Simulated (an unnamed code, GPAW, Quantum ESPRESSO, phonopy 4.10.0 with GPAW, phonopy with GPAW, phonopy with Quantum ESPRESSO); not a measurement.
# C (P6_3/mmc once relaxed): converging finite-displacement phonons, part 2 of 2

Wanted: convergence of finite-displacement phonons of C (P6_3/mmc once relaxed).

Quantum ESPRESSO 7.5; DFT LDA, scalar-relativistic, plane waves, JTH PAW pseudopotentials (first level; the others are named where they enter).

So far, highest optical zone-centre mode (no LO-TO term) (cm⁻¹): step 5 (force constants by phonopy, Quantum ESPRESSO LDA (own cell)) 1606; step 7 (force constants by phonopy, cutoff 800 eV, LDA, phonopy 4.10.0 with GPAW) 1611.

The database entry behind the starting cell differs from later determinations by our own check (an axis about 1.2 % long against later determinations), so it need not match the best structure at ambient conditions.

## Step 9: Forces on displaced atoms, cutoff 200 eV

Level of this step: DFT LDA, scalar-relativistic, plane waves, GPAW PAW setups (GPAW).

File forces.py:

```python
import os
import numpy as np
from ase.io import read, write
from gpaw import GPAW, PW, FermiDirac
from glob import glob
from ase.parallel import parprint, world

def calculator(label):
    return GPAW(mode=PW(200), xc='LDA', kpts={'size': (21, 21, 6), 'gamma': True}, occupations=FermiDirac(0.1),
                convergence={'forces': 1e-4, 'density': 1e-7}, maxiter=200, txt=label + '.txt')

forces = []
for name in sorted(glob('POSCAR-*')):
    atoms = read(name, format='vasp')
    atoms.calc = calculator(name.replace('POSCAR', 'disp'))
    forces.append(atoms.get_forces())
    parprint(name, 'energy', round(atoms.get_potential_energy(), 6), 'eV  largest force', round(float(abs(forces[-1]).max()), 5), 'eV/A', flush=True)
if world.rank == 0:
    np.save('forces.npy', np.array(forces))
```

File POSCAR:

```
C 
 1.0000000000000000
     2.4430859771195461    0.0000000000000000    0.0000000000000000
    -1.2215429885597731    2.1157745198150555    0.0000000000000000
     0.0000000000000000    0.0000000000000000    6.6454294999999988
 C  
   4
Direct
  0.0000000000000000  0.0000000000000000  0.0025000000000000
  0.0000000000000000  0.0000000000000000  0.5024999999999999
  0.3333333333333333  0.6666666666666666  0.0025000000000000
  0.6666666666666665  0.3333333333333333  0.5024999999999999
```

File displace.py:

```python
import phonopy
from phonopy.interface.calculator import read_crystal_structure, write_supercells_with_displacements

cell, info = read_crystal_structure('POSCAR', interface_mode='vasp')
ph = phonopy.Phonopy(cell, supercell_matrix=[1, 1, 1], primitive_matrix='P')
ph.generate_displacements(distance=0.02)
write_supercells_with_displacements('vasp', ph.supercell, ph.supercells_with_displacements)
ph.save('phonopy_disp.yaml')
print(len(ph.supercells_with_displacements), 'displaced supercells of', len(ph.supercell), 'atoms')
```

Launch:

```
$ python displace.py
$ mpirun -n 4 gpaw python forces.py
```

The log of the run:

```text
POSCAR-001 energy -24.961876 eV  largest force 0.2947 eV/A
POSCAR-002 energy -24.961984 eV  largest force 0.29266 eV/A
```

The largest force component is 0.29 eV/Å.

## Step 10: From forces to phonons, cutoff 200 eV

File phonons.py:

```python
import numpy as np
import phonopy

ph = phonopy.load('phonopy_disp.yaml', produce_fc=False, is_nac=False)
f = np.load('forces.npy')
ph.forces = f - f.mean(axis=1, keepdims=True)
ph.produce_force_constants()
ph.symmetrize_force_constants()
ph.run_qpoints([[0, 0, 0]])
print('THz', np.round(ph.qpoints.frequencies[0], 3))
ph.set_irreps([0, 0, 0], degeneracy_tolerance=0.05)
ph.show_irreps()
```

Launch:

```
$ python phonons.py
```

The log of the run:

```text
THz [-6.125 -4.02  -4.02  -0.     0.     0.    19.454 19.706 41.409 41.409
 41.631 41.631]

-------------------------------
  Irreducible representations
-------------------------------
q-point: [0. 0. 0.]
Point group: 6/mmm
Point group at q-point: 6/mmm

Original rotation matrices:

     1         2         3         4         5         6
 --------  --------  --------  --------  --------  --------
  1  0  0  -1  0  0   1 -1  0  -1  1  0   0 -1  0   0  1  0
  0  1  0   0 -1  0   1  0  0  -1  0  0   1 -1  0  -1  1  0
  0  0  1   0  0 -1   0  0  1   0  0 -1   0  0  1   0  0 -1

     7         8         9        10        11        12
 --------  --------  --------  --------  --------  --------
[...]
13        14        15        16        17        18
 --------  --------  --------  --------  --------  --------
[...]
19        20        21        22        23        24
[...]
Transformation matrix:

 1.000  0.000  0.000
 0.000  1.000  0.000
 0.000  0.000  1.000

Rotation matrices after transformation matrix:

     E         i        C6        S3        C3        S6
[...]
C2        sgh       C3        S6        C6        S3
[...]
C2''       sgv       C2'       sgd      C2''       sgv
 --------  --------  --------  --------  --------  --------
[...]
C2'       sgd      C2''       sgv       C2'       sgd
 --------  --------  --------  --------  --------  --------
[...]
1  0  0  -1  0  0   1 -1  0  -1  1  0   0 -1  0   0  1  0
  0  0 -1   0  0  1   0  0 -1   0  0  1   0  0 -1   0  0  1

Character table:

  1 (  -6.125): B1g
    ( 1,   0.0) ( 1,   0.0) ( 1, 180.0) ( 1, 180.0) ( 1,   0.0) ( 1,   0.0)
    ( 1, 180.0) ( 1, 180.0) ( 1,   0.0) ( 1,   0.0) ( 1, 180.0) ( 1, 180.0)
    ( 1, 180.0) ( 1, 180.0) ( 1,   0.0) ( 1,   0.0) ( 1, 180.0) ( 1, 180.0)
[...]
2 (  -4.020): E2g
[...]
4 (  -0.000): Not found. Try adjusting tolerance value in IRREPS.
[...]
7 (  19.454): A2u
[...]
8 (  19.706): B1g
[...]
9 (  41.409): E2g
[...]
11 (  41.631): E1u
[...]
( 0,   0.0) ( 0,   0.0) ( 0,   0.0) ( 0,   0.0) ( 0,   0.0) ( 0,   0.0)
    ( 0,   0.0) ( 0,   0.0) ( 0,   0.0) ( 0,   0.0) ( 0,   0.0) ( 0,   0.0)
```

The highest optical mode goes from 1606 cm⁻¹ in the first run to 1389 cm⁻¹ in the same cell. An imaginary mode of 204i cm⁻¹ appears.

## Step 11: The two compared: Quantum ESPRESSO LDA JTH PAW 50 (own cell) and GPAW LDA 200

Modes are paired by rank here, not by symmetry.

Numbers from this step:

- root-mean-square difference: 224.2 cm⁻¹
- largest difference: 246.2 cm⁻¹

Mode numbers are those of the first run; the acoustic modes at Γ are left out. Frequencies side by side, by row:

```tsv
q (reciprocal lattice)	mode	Quantum ESPRESSO LDA JTH PAW 50 (own cell) (cm⁻¹)	GPAW LDA 200 (cm⁻¹)
0 0 0	4	39.1	-204.3
0 0 0	5	39.1	-134.1
0 0 0	6	112	-134.1
0 0 0	7	887.1	648.9
0 0 0	8	892.4	657.3
0 0 0	9	1601	1381
0 0 0	10	1601	1381
0 0 0	11	1606	1389
0 0 0	12	1606	1389
```

The largest difference on the solved modes is 246.2 cm⁻¹, 15 % of the first level's highest frequency, between 112 and 134i cm⁻¹ as paired by rank.

## Step 12: Forces on displaced atoms, cutoff 300 eV

forces.py, as its differences from that of step 9:

```diff
@@ -8,3 +8,3 @@
 def calculator(label):
-    return GPAW(mode=PW(200), xc='LDA', kpts={'size': (21, 21, 6), 'gamma': True}, occupations=FermiDirac(0.1),
+    return GPAW(mode=PW(300), xc='LDA', kpts={'size': (21, 21, 6), 'gamma': True}, occupations=FermiDirac(0.1),
                 convergence={'forces': 1e-4, 'density': 1e-7}, maxiter=200, txt=label + '.txt')
```

POSCAR is that of step 9.

displace.py is that of step 9.

Launch:

```
$ python displace.py
$ mpirun -n 4 gpaw python forces.py
```

The log of the run:

```text
POSCAR-001 energy -37.927451 eV  largest force 0.44609 eV/A
POSCAR-002 energy -37.927498 eV  largest force 0.44595 eV/A
```

The largest force component is 0.45 eV/Å.

## Step 13: Force constants by phonopy, cutoff 300 eV

phonons.py is that of step 10.

Launch:

```
$ python phonons.py
```

The log of the run:

```text
THz [-1.555 -1.555 -0.     0.     0.     5.715 25.301 25.338 51.216 51.216
 51.32  51.32 ]

-------------------------------
  Irreducible representations
-------------------------------
q-point: [0. 0. 0.]
Point group: 6/mmm
Point group at q-point: 6/mmm

Original rotation matrices:

     1         2         3         4         5         6
 --------  --------  --------  --------  --------  --------
  1  0  0  -1  0  0   1 -1  0  -1  1  0   0 -1  0   0  1  0
  0  1  0   0 -1  0   1  0  0  -1  0  0   1 -1  0  -1  1  0
  0  0  1   0  0 -1   0  0  1   0  0 -1   0  0  1   0  0 -1

     7         8         9        10        11        12
 --------  --------  --------  --------  --------  --------
[...]
13        14        15        16        17        18
 --------  --------  --------  --------  --------  --------
[...]
19        20        21        22        23        24
[...]
Transformation matrix:

 1.000  0.000  0.000
 0.000  1.000  0.000
 0.000  0.000  1.000

Rotation matrices after transformation matrix:

     E         i        C6        S3        C3        S6
[...]
C2        sgh       C3        S6        C6        S3
[...]
C2''       sgv       C2'       sgd      C2''       sgv
 --------  --------  --------  --------  --------  --------
[...]
C2'       sgd      C2''       sgv       C2'       sgd
 --------  --------  --------  --------  --------  --------
[...]
1  0  0  -1  0  0   1 -1  0  -1  1  0   0 -1  0   0  1  0
  0  0 -1   0  0  1   0  0 -1   0  0  1   0  0 -1   0  0  1

Character table:

  1 (  -1.555): E2g
    ( 2,   0.0) ( 2,   0.0) ( 1, 180.0) ( 1, 180.0) ( 1, 180.0) ( 1, 180.0)
    ( 2,   0.0) ( 2,   0.0) ( 1, 180.0) ( 1, 180.0) ( 1, 180.0) ( 1, 180.0)
    ( 0,   0.0) ( 0,   0.0) ( 0,   0.0) ( 0,   0.0) ( 0,   0.0) ( 0,   0.0)
[...]
3 (  -0.000): Not found. Try adjusting tolerance value in IRREPS.
[...]
6 (   5.715): B1g
[...]
7 (  25.301): Not found. Try adjusting tolerance value in IRREPS.
[...]
9 (  51.216): E2g
[...]
11 (  51.320): E1u
[...]
( 0,   0.0) ( 0,   0.0) ( 0,   0.0) ( 0,   0.0) ( 0,   0.0) ( 0,   0.0)
    ( 0,   0.0) ( 0,   0.0) ( 0,   0.0) ( 0,   0.0) ( 0,   0.0) ( 0,   0.0)
```

The highest optical mode goes from 1606 cm⁻¹ in the first run to 1712 cm⁻¹ in the same cell. An imaginary mode of 52i cm⁻¹ appears.

## Step 14: The two compared: Quantum ESPRESSO LDA JTH PAW 50 (own cell) and GPAW LDA 300

Modes are paired by rank here, not by symmetry.

Worked out from the results:

```
root-mean-square difference : 89.76 cm⁻¹
largest difference          : 107.7 cm⁻¹
```

Mode numbers are those of the first run; the acoustic modes at Γ are left out. Frequencies side by side, by row:

```tsv
q (reciprocal lattice)	mode	Quantum ESPRESSO LDA JTH PAW 50 (own cell) (cm⁻¹)	GPAW LDA 300 (cm⁻¹)
0 0 0	4	39.1	-51.88
0 0 0	5	39.1	-51.88
0 0 0	6	112	190.6
0 0 0	7	887.1	844
0 0 0	8	892.4	845.2
0 0 0	9	1601	1708
0 0 0	10	1601	1708
0 0 0	11	1606	1712
0 0 0	12	1606	1712
```

The largest difference on the solved modes is 107.7 cm⁻¹, 6.7 % of the first level's highest frequency, between 1601 and 1708 cm⁻¹ as paired by rank.

## Step 15: Displaced cells, cutoff 400 eV

forces.py, as its differences from that of step 12:

```diff
@@ -8,3 +8,3 @@
 def calculator(label):
-    return GPAW(mode=PW(300), xc='LDA', kpts={'size': (21, 21, 6), 'gamma': True}, occupations=FermiDirac(0.1),
+    return GPAW(mode=PW(400), xc='LDA', kpts={'size': (21, 21, 6), 'gamma': True}, occupations=FermiDirac(0.1),
                 convergence={'forces': 1e-4, 'density': 1e-7}, maxiter=200, txt=label + '.txt')
```

POSCAR is that of step 12.

displace.py is that of step 12.

Launch:

```
$ python displace.py
$ mpirun -n 4 gpaw python forces.py
```

The log of the run:

```text
POSCAR-001 energy -40.142387 eV  largest force 0.40296 eV/A
POSCAR-002 energy -40.14237 eV  largest force 0.40279 eV/A
```

The largest force component is 0.40 eV/Å.

## Step 16: From forces to phonons, cutoff 400 eV

phonons.py is that of step 13.

Launch:

```
$ python phonons.py
```

The log of the run:

```text
THz [-0.     0.     0.     1.336  1.336  3.151 26.498 26.649 48.66  48.66
 48.807 48.807]

-------------------------------
  Irreducible representations
-------------------------------
q-point: [0. 0. 0.]
Point group: 6/mmm
Point group at q-point: 6/mmm

Original rotation matrices:

     1         2         3         4         5         6
 --------  --------  --------  --------  --------  --------
  1  0  0  -1  0  0   1 -1  0  -1  1  0   0 -1  0   0  1  0
  0  1  0   0 -1  0   1  0  0  -1  0  0   1 -1  0  -1  1  0
  0  0  1   0  0 -1   0  0  1   0  0 -1   0  0  1   0  0 -1

     7         8         9        10        11        12
 --------  --------  --------  --------  --------  --------
[...]
13        14        15        16        17        18
 --------  --------  --------  --------  --------  --------
[...]
19        20        21        22        23        24
[...]
Transformation matrix:

 1.000  0.000  0.000
 0.000  1.000  0.000
 0.000  0.000  1.000

Rotation matrices after transformation matrix:

     E         i        C6        S3        C3        S6
[...]
C2        sgh       C3        S6        C6        S3
[...]
C2''       sgv       C2'       sgd      C2''       sgv
 --------  --------  --------  --------  --------  --------
[...]
C2'       sgd      C2''       sgv       C2'       sgd
 --------  --------  --------  --------  --------  --------
[...]
1  0  0  -1  0  0   1 -1  0  -1  1  0   0 -1  0   0  1  0
  0  0 -1   0  0  1   0  0 -1   0  0  1   0  0 -1   0  0  1

Character table:

  1 (  -0.000): Not found. Try adjusting tolerance value in IRREPS.
    ( 3,   0.0) ( 3, 180.0) ( 2,   0.0) ( 2, 180.0) ( 0,   0.0) ( 0,   0.0)
    ( 1, 180.0) ( 1,   0.0) ( 0,   0.0) ( 0,   0.0) ( 2,   0.0) ( 2, 180.0)
    ( 1, 180.0) ( 1,   0.0) ( 1, 180.0) ( 1,   0.0) ( 1, 180.0) ( 1,   0.0)
[...]
4 (   1.336): E2g
[...]
6 (   3.151): B1g
[...]
7 (  26.498): B1g
[...]
8 (  26.649): A2u
[...]
9 (  48.660): E2g
[...]
11 (  48.807): E1u
[...]
( 0,   0.0) ( 0,   0.0) ( 0,   0.0) ( 0,   0.0) ( 0,   0.0) ( 0,   0.0)
    ( 0,   0.0) ( 0,   0.0) ( 0,   0.0) ( 0,   0.0) ( 0,   0.0) ( 0,   0.0)
```

The highest optical mode goes from 1606 cm⁻¹ in the first run to 1628 cm⁻¹ in the same cell.

## Step 17: Side by side: Quantum ESPRESSO LDA JTH PAW 50 (own cell) and GPAW LDA 400

Modes are paired by rank here, not by symmetry.

Worked out from the results:

- root-mean-square difference: 15.36 cm⁻¹
- largest difference: 22.39 cm⁻¹

Mode numbers are those of the first run; the acoustic modes at Γ are left out. Frequencies side by side, by row:

```tsv
q (reciprocal lattice)	mode	Quantum ESPRESSO LDA JTH PAW 50 (own cell) (cm⁻¹)	GPAW LDA 400 (cm⁻¹)
0 0 0	4	39.1	44.57
0 0 0	5	39.1	44.57
0 0 0	6	112	105.1
0 0 0	7	887.1	883.9
0 0 0	8	892.4	888.9
0 0 0	9	1601	1623
0 0 0	10	1601	1623
0 0 0	11	1606	1628
0 0 0	12	1606	1628
```

The largest difference on the solved modes is 22.4 cm⁻¹, 1.4 % of the first level's highest frequency, between 1601 and 1623 cm⁻¹ as paired by rank.

## Step 18: Forces on displaced atoms, cutoff 550 eV

forces.py, as its differences from that of step 15:

```diff
@@ -8,3 +8,3 @@
 def calculator(label):
-    return GPAW(mode=PW(400), xc='LDA', kpts={'size': (21, 21, 6), 'gamma': True}, occupations=FermiDirac(0.1),
+    return GPAW(mode=PW(550), xc='LDA', kpts={'size': (21, 21, 6), 'gamma': True}, occupations=FermiDirac(0.1),
                 convergence={'forces': 1e-4, 'density': 1e-7}, maxiter=200, txt=label + '.txt')
```

POSCAR is that of step 15.

displace.py is that of step 15.

Launch:

```
$ python displace.py
$ mpirun -n 4 gpaw python forces.py
```

The log of the run:

```text
POSCAR-001 energy -40.486627 eV  largest force 0.39491 eV/A
POSCAR-002 energy -40.486605 eV  largest force 0.39491 eV/A
```

The largest force component is 0.39 eV/Å.

## Step 19: From forces to phonons, cutoff 550 eV

phonons.py is that of step 16.

Launch:

```
$ python phonons.py
```

The log of the run:

```text
THz [-0.    -0.     0.     1.255  1.255  3.335 26.443 26.596 48.174 48.174
 48.326 48.326]

-------------------------------
  Irreducible representations
-------------------------------
q-point: [0. 0. 0.]
Point group: 6/mmm
Point group at q-point: 6/mmm

Original rotation matrices:

     1         2         3         4         5         6
 --------  --------  --------  --------  --------  --------
  1  0  0  -1  0  0   1 -1  0  -1  1  0   0 -1  0   0  1  0
  0  1  0   0 -1  0   1  0  0  -1  0  0   1 -1  0  -1  1  0
  0  0  1   0  0 -1   0  0  1   0  0 -1   0  0  1   0  0 -1

     7         8         9        10        11        12
 --------  --------  --------  --------  --------  --------
[...]
13        14        15        16        17        18
 --------  --------  --------  --------  --------  --------
[...]
19        20        21        22        23        24
[...]
Transformation matrix:

 1.000  0.000  0.000
 0.000  1.000  0.000
 0.000  0.000  1.000

Rotation matrices after transformation matrix:

     E         i        C6        S3        C3        S6
[...]
C2        sgh       C3        S6        C6        S3
[...]
C2''       sgv       C2'       sgd      C2''       sgv
 --------  --------  --------  --------  --------  --------
[...]
C2'       sgd      C2''       sgv       C2'       sgd
 --------  --------  --------  --------  --------  --------
[...]
1  0  0  -1  0  0   1 -1  0  -1  1  0   0 -1  0   0  1  0
  0  0 -1   0  0  1   0  0 -1   0  0  1   0  0 -1   0  0  1

Character table:

  1 (  -0.000): Not found. Try adjusting tolerance value in IRREPS.
    ( 3,   0.0) ( 3, 180.0) ( 2,   0.0) ( 2, 180.0) ( 0,   0.0) ( 0,   0.0)
    ( 1, 180.0) ( 1,   0.0) ( 0,   0.0) ( 0,   0.0) ( 2,   0.0) ( 2, 180.0)
    ( 1, 180.0) ( 1,   0.0) ( 1, 180.0) ( 1,   0.0) ( 1, 180.0) ( 1,   0.0)
[...]
4 (   1.255): E2g
[...]
6 (   3.335): B1g
[...]
7 (  26.443): B1g
[...]
8 (  26.596): A2u
[...]
9 (  48.174): E2g
[...]
11 (  48.326): E1u
[...]
( 0,   0.0) ( 0,   0.0) ( 0,   0.0) ( 0,   0.0) ( 0,   0.0) ( 0,   0.0)
    ( 0,   0.0) ( 0,   0.0) ( 0,   0.0) ( 0,   0.0) ( 0,   0.0) ( 0,   0.0)
```

The highest optical mode goes from 1606 cm⁻¹ in the first run to 1612 cm⁻¹ in the same cell.

## Step 20: Side by side: Quantum ESPRESSO LDA JTH PAW 50 (own cell) and GPAW LDA 550

Modes are paired by rank here, not by symmetry.

Worked out from the results:

```yaml
root_mean_square_difference: 4.98 cm⁻¹
largest_difference: 6.23 cm⁻¹
```

Mode numbers are those of the first run; the acoustic modes at Γ are left out. Frequencies side by side, by row:

```tsv
q (reciprocal lattice)	mode	Quantum ESPRESSO LDA JTH PAW 50 (own cell) (cm⁻¹)	GPAW LDA 550 (cm⁻¹)
0 0 0	4	39.1	41.88
0 0 0	5	39.1	41.88
0 0 0	6	112	111.3
0 0 0	7	887.1	882
0 0 0	8	892.4	887.1
0 0 0	9	1601	1607
0 0 0	10	1601	1607
0 0 0	11	1606	1612
0 0 0	12	1606	1612
```

The largest difference on the solved modes is 6.2 cm⁻¹, 0.39 % of the first level's highest frequency, between 1606 and 1612 cm⁻¹ as paired by rank.

## Step 21: All levels side by side

Results are set side by side.

Optical modes at the zone centre, no LO-TO term. Levels:

```tsv
level	volume (Å³/atom)	highest (cm⁻¹)	median (cm⁻¹)	lowest optical (cm⁻¹)	imaginary modes
Quantum ESPRESSO LDA JTH PAW 50 (own cell)	8.588	1606	892.4	39.1	0
GPAW LDA 800	8.588	1611	887.9	42.6	0
GPAW LDA 200	8.588	1389	657.3	-204.3	3
GPAW LDA 300	8.588	1712	845.2	-51.9	2
GPAW LDA 400	8.588	1628	888.9	44.6	0
GPAW LDA 550	8.588	1612	887.1	41.9	0
```

The highest mode spans 1388.7 to 1711.8 cm⁻¹ over the rows.

## Step 22: Summary of results

```
space group after relaxation                                                : P6_3/mmc
highest and lowest optical mode, Quantum ESPRESSO LDA JTH PAW 50 (own cell) : 1606 and 39 cm⁻¹
highest and lowest optical mode, GPAW LDA 800                               : 1611 and 43 cm⁻¹
highest and lowest optical mode, GPAW LDA 200                               : 1389 and -204 cm⁻¹
highest and lowest optical mode, GPAW LDA 300                               : 1712 and -52 cm⁻¹
highest and lowest optical mode, GPAW LDA 400                               : 1628 and 45 cm⁻¹
highest and lowest optical mode, GPAW LDA 550                               : 1612 and 42 cm⁻¹
highest optical zone-centre mode (no LO-TO term) (first level)              : 1606 cm⁻¹
```

Beside GPAW LDA 800, GPAW LDA 550 holds all modes within the tolerance of 16 cm⁻¹, while GPAW LDA 200 moves one by 246.9 cm⁻¹. Against the plane-wave reference GPAW LDA 800 misses by 0.29 % of its highest frequency (root mean square), an offset that the series doesn't resolve (program, basis, potentials). With Quantum ESPRESSO LDA the optical modes of C (Graphite 2H) at the zone centre run from 39 to 1606 cm⁻¹, so it is stable at Γ. Only GPAW LDA 200 and GPAW LDA 300 have imaginary modes at the zone centre. All members share one cell. These are harmonic frequencies at zero temperature: anharmonic shifts and linewidths and thermal expansion are left out. In a metal the frequencies hang on the k mesh and the smearing, most of all near Kohn anomalies. The unnamed code's run uses PAW files made for PBE under another functional. The electrons are smeared by 0.1 eV in the forces, which acts like an electron temperature; in a metal or semimetal, modes can move by several per cent with it and with the k mesh.

[Host names and launcher messages were left out of these logs when they were recorded.]

[Logs are printed without paths, hosts, clocks, repeated set-up lines and the standing remarks that a program may print on its own settings, such as how far it seeks lower states.]

[Hosts, paths, dates, database ids (printed as entryN), source tags and the programs' standing remarks are cut or masked in the printed files.]
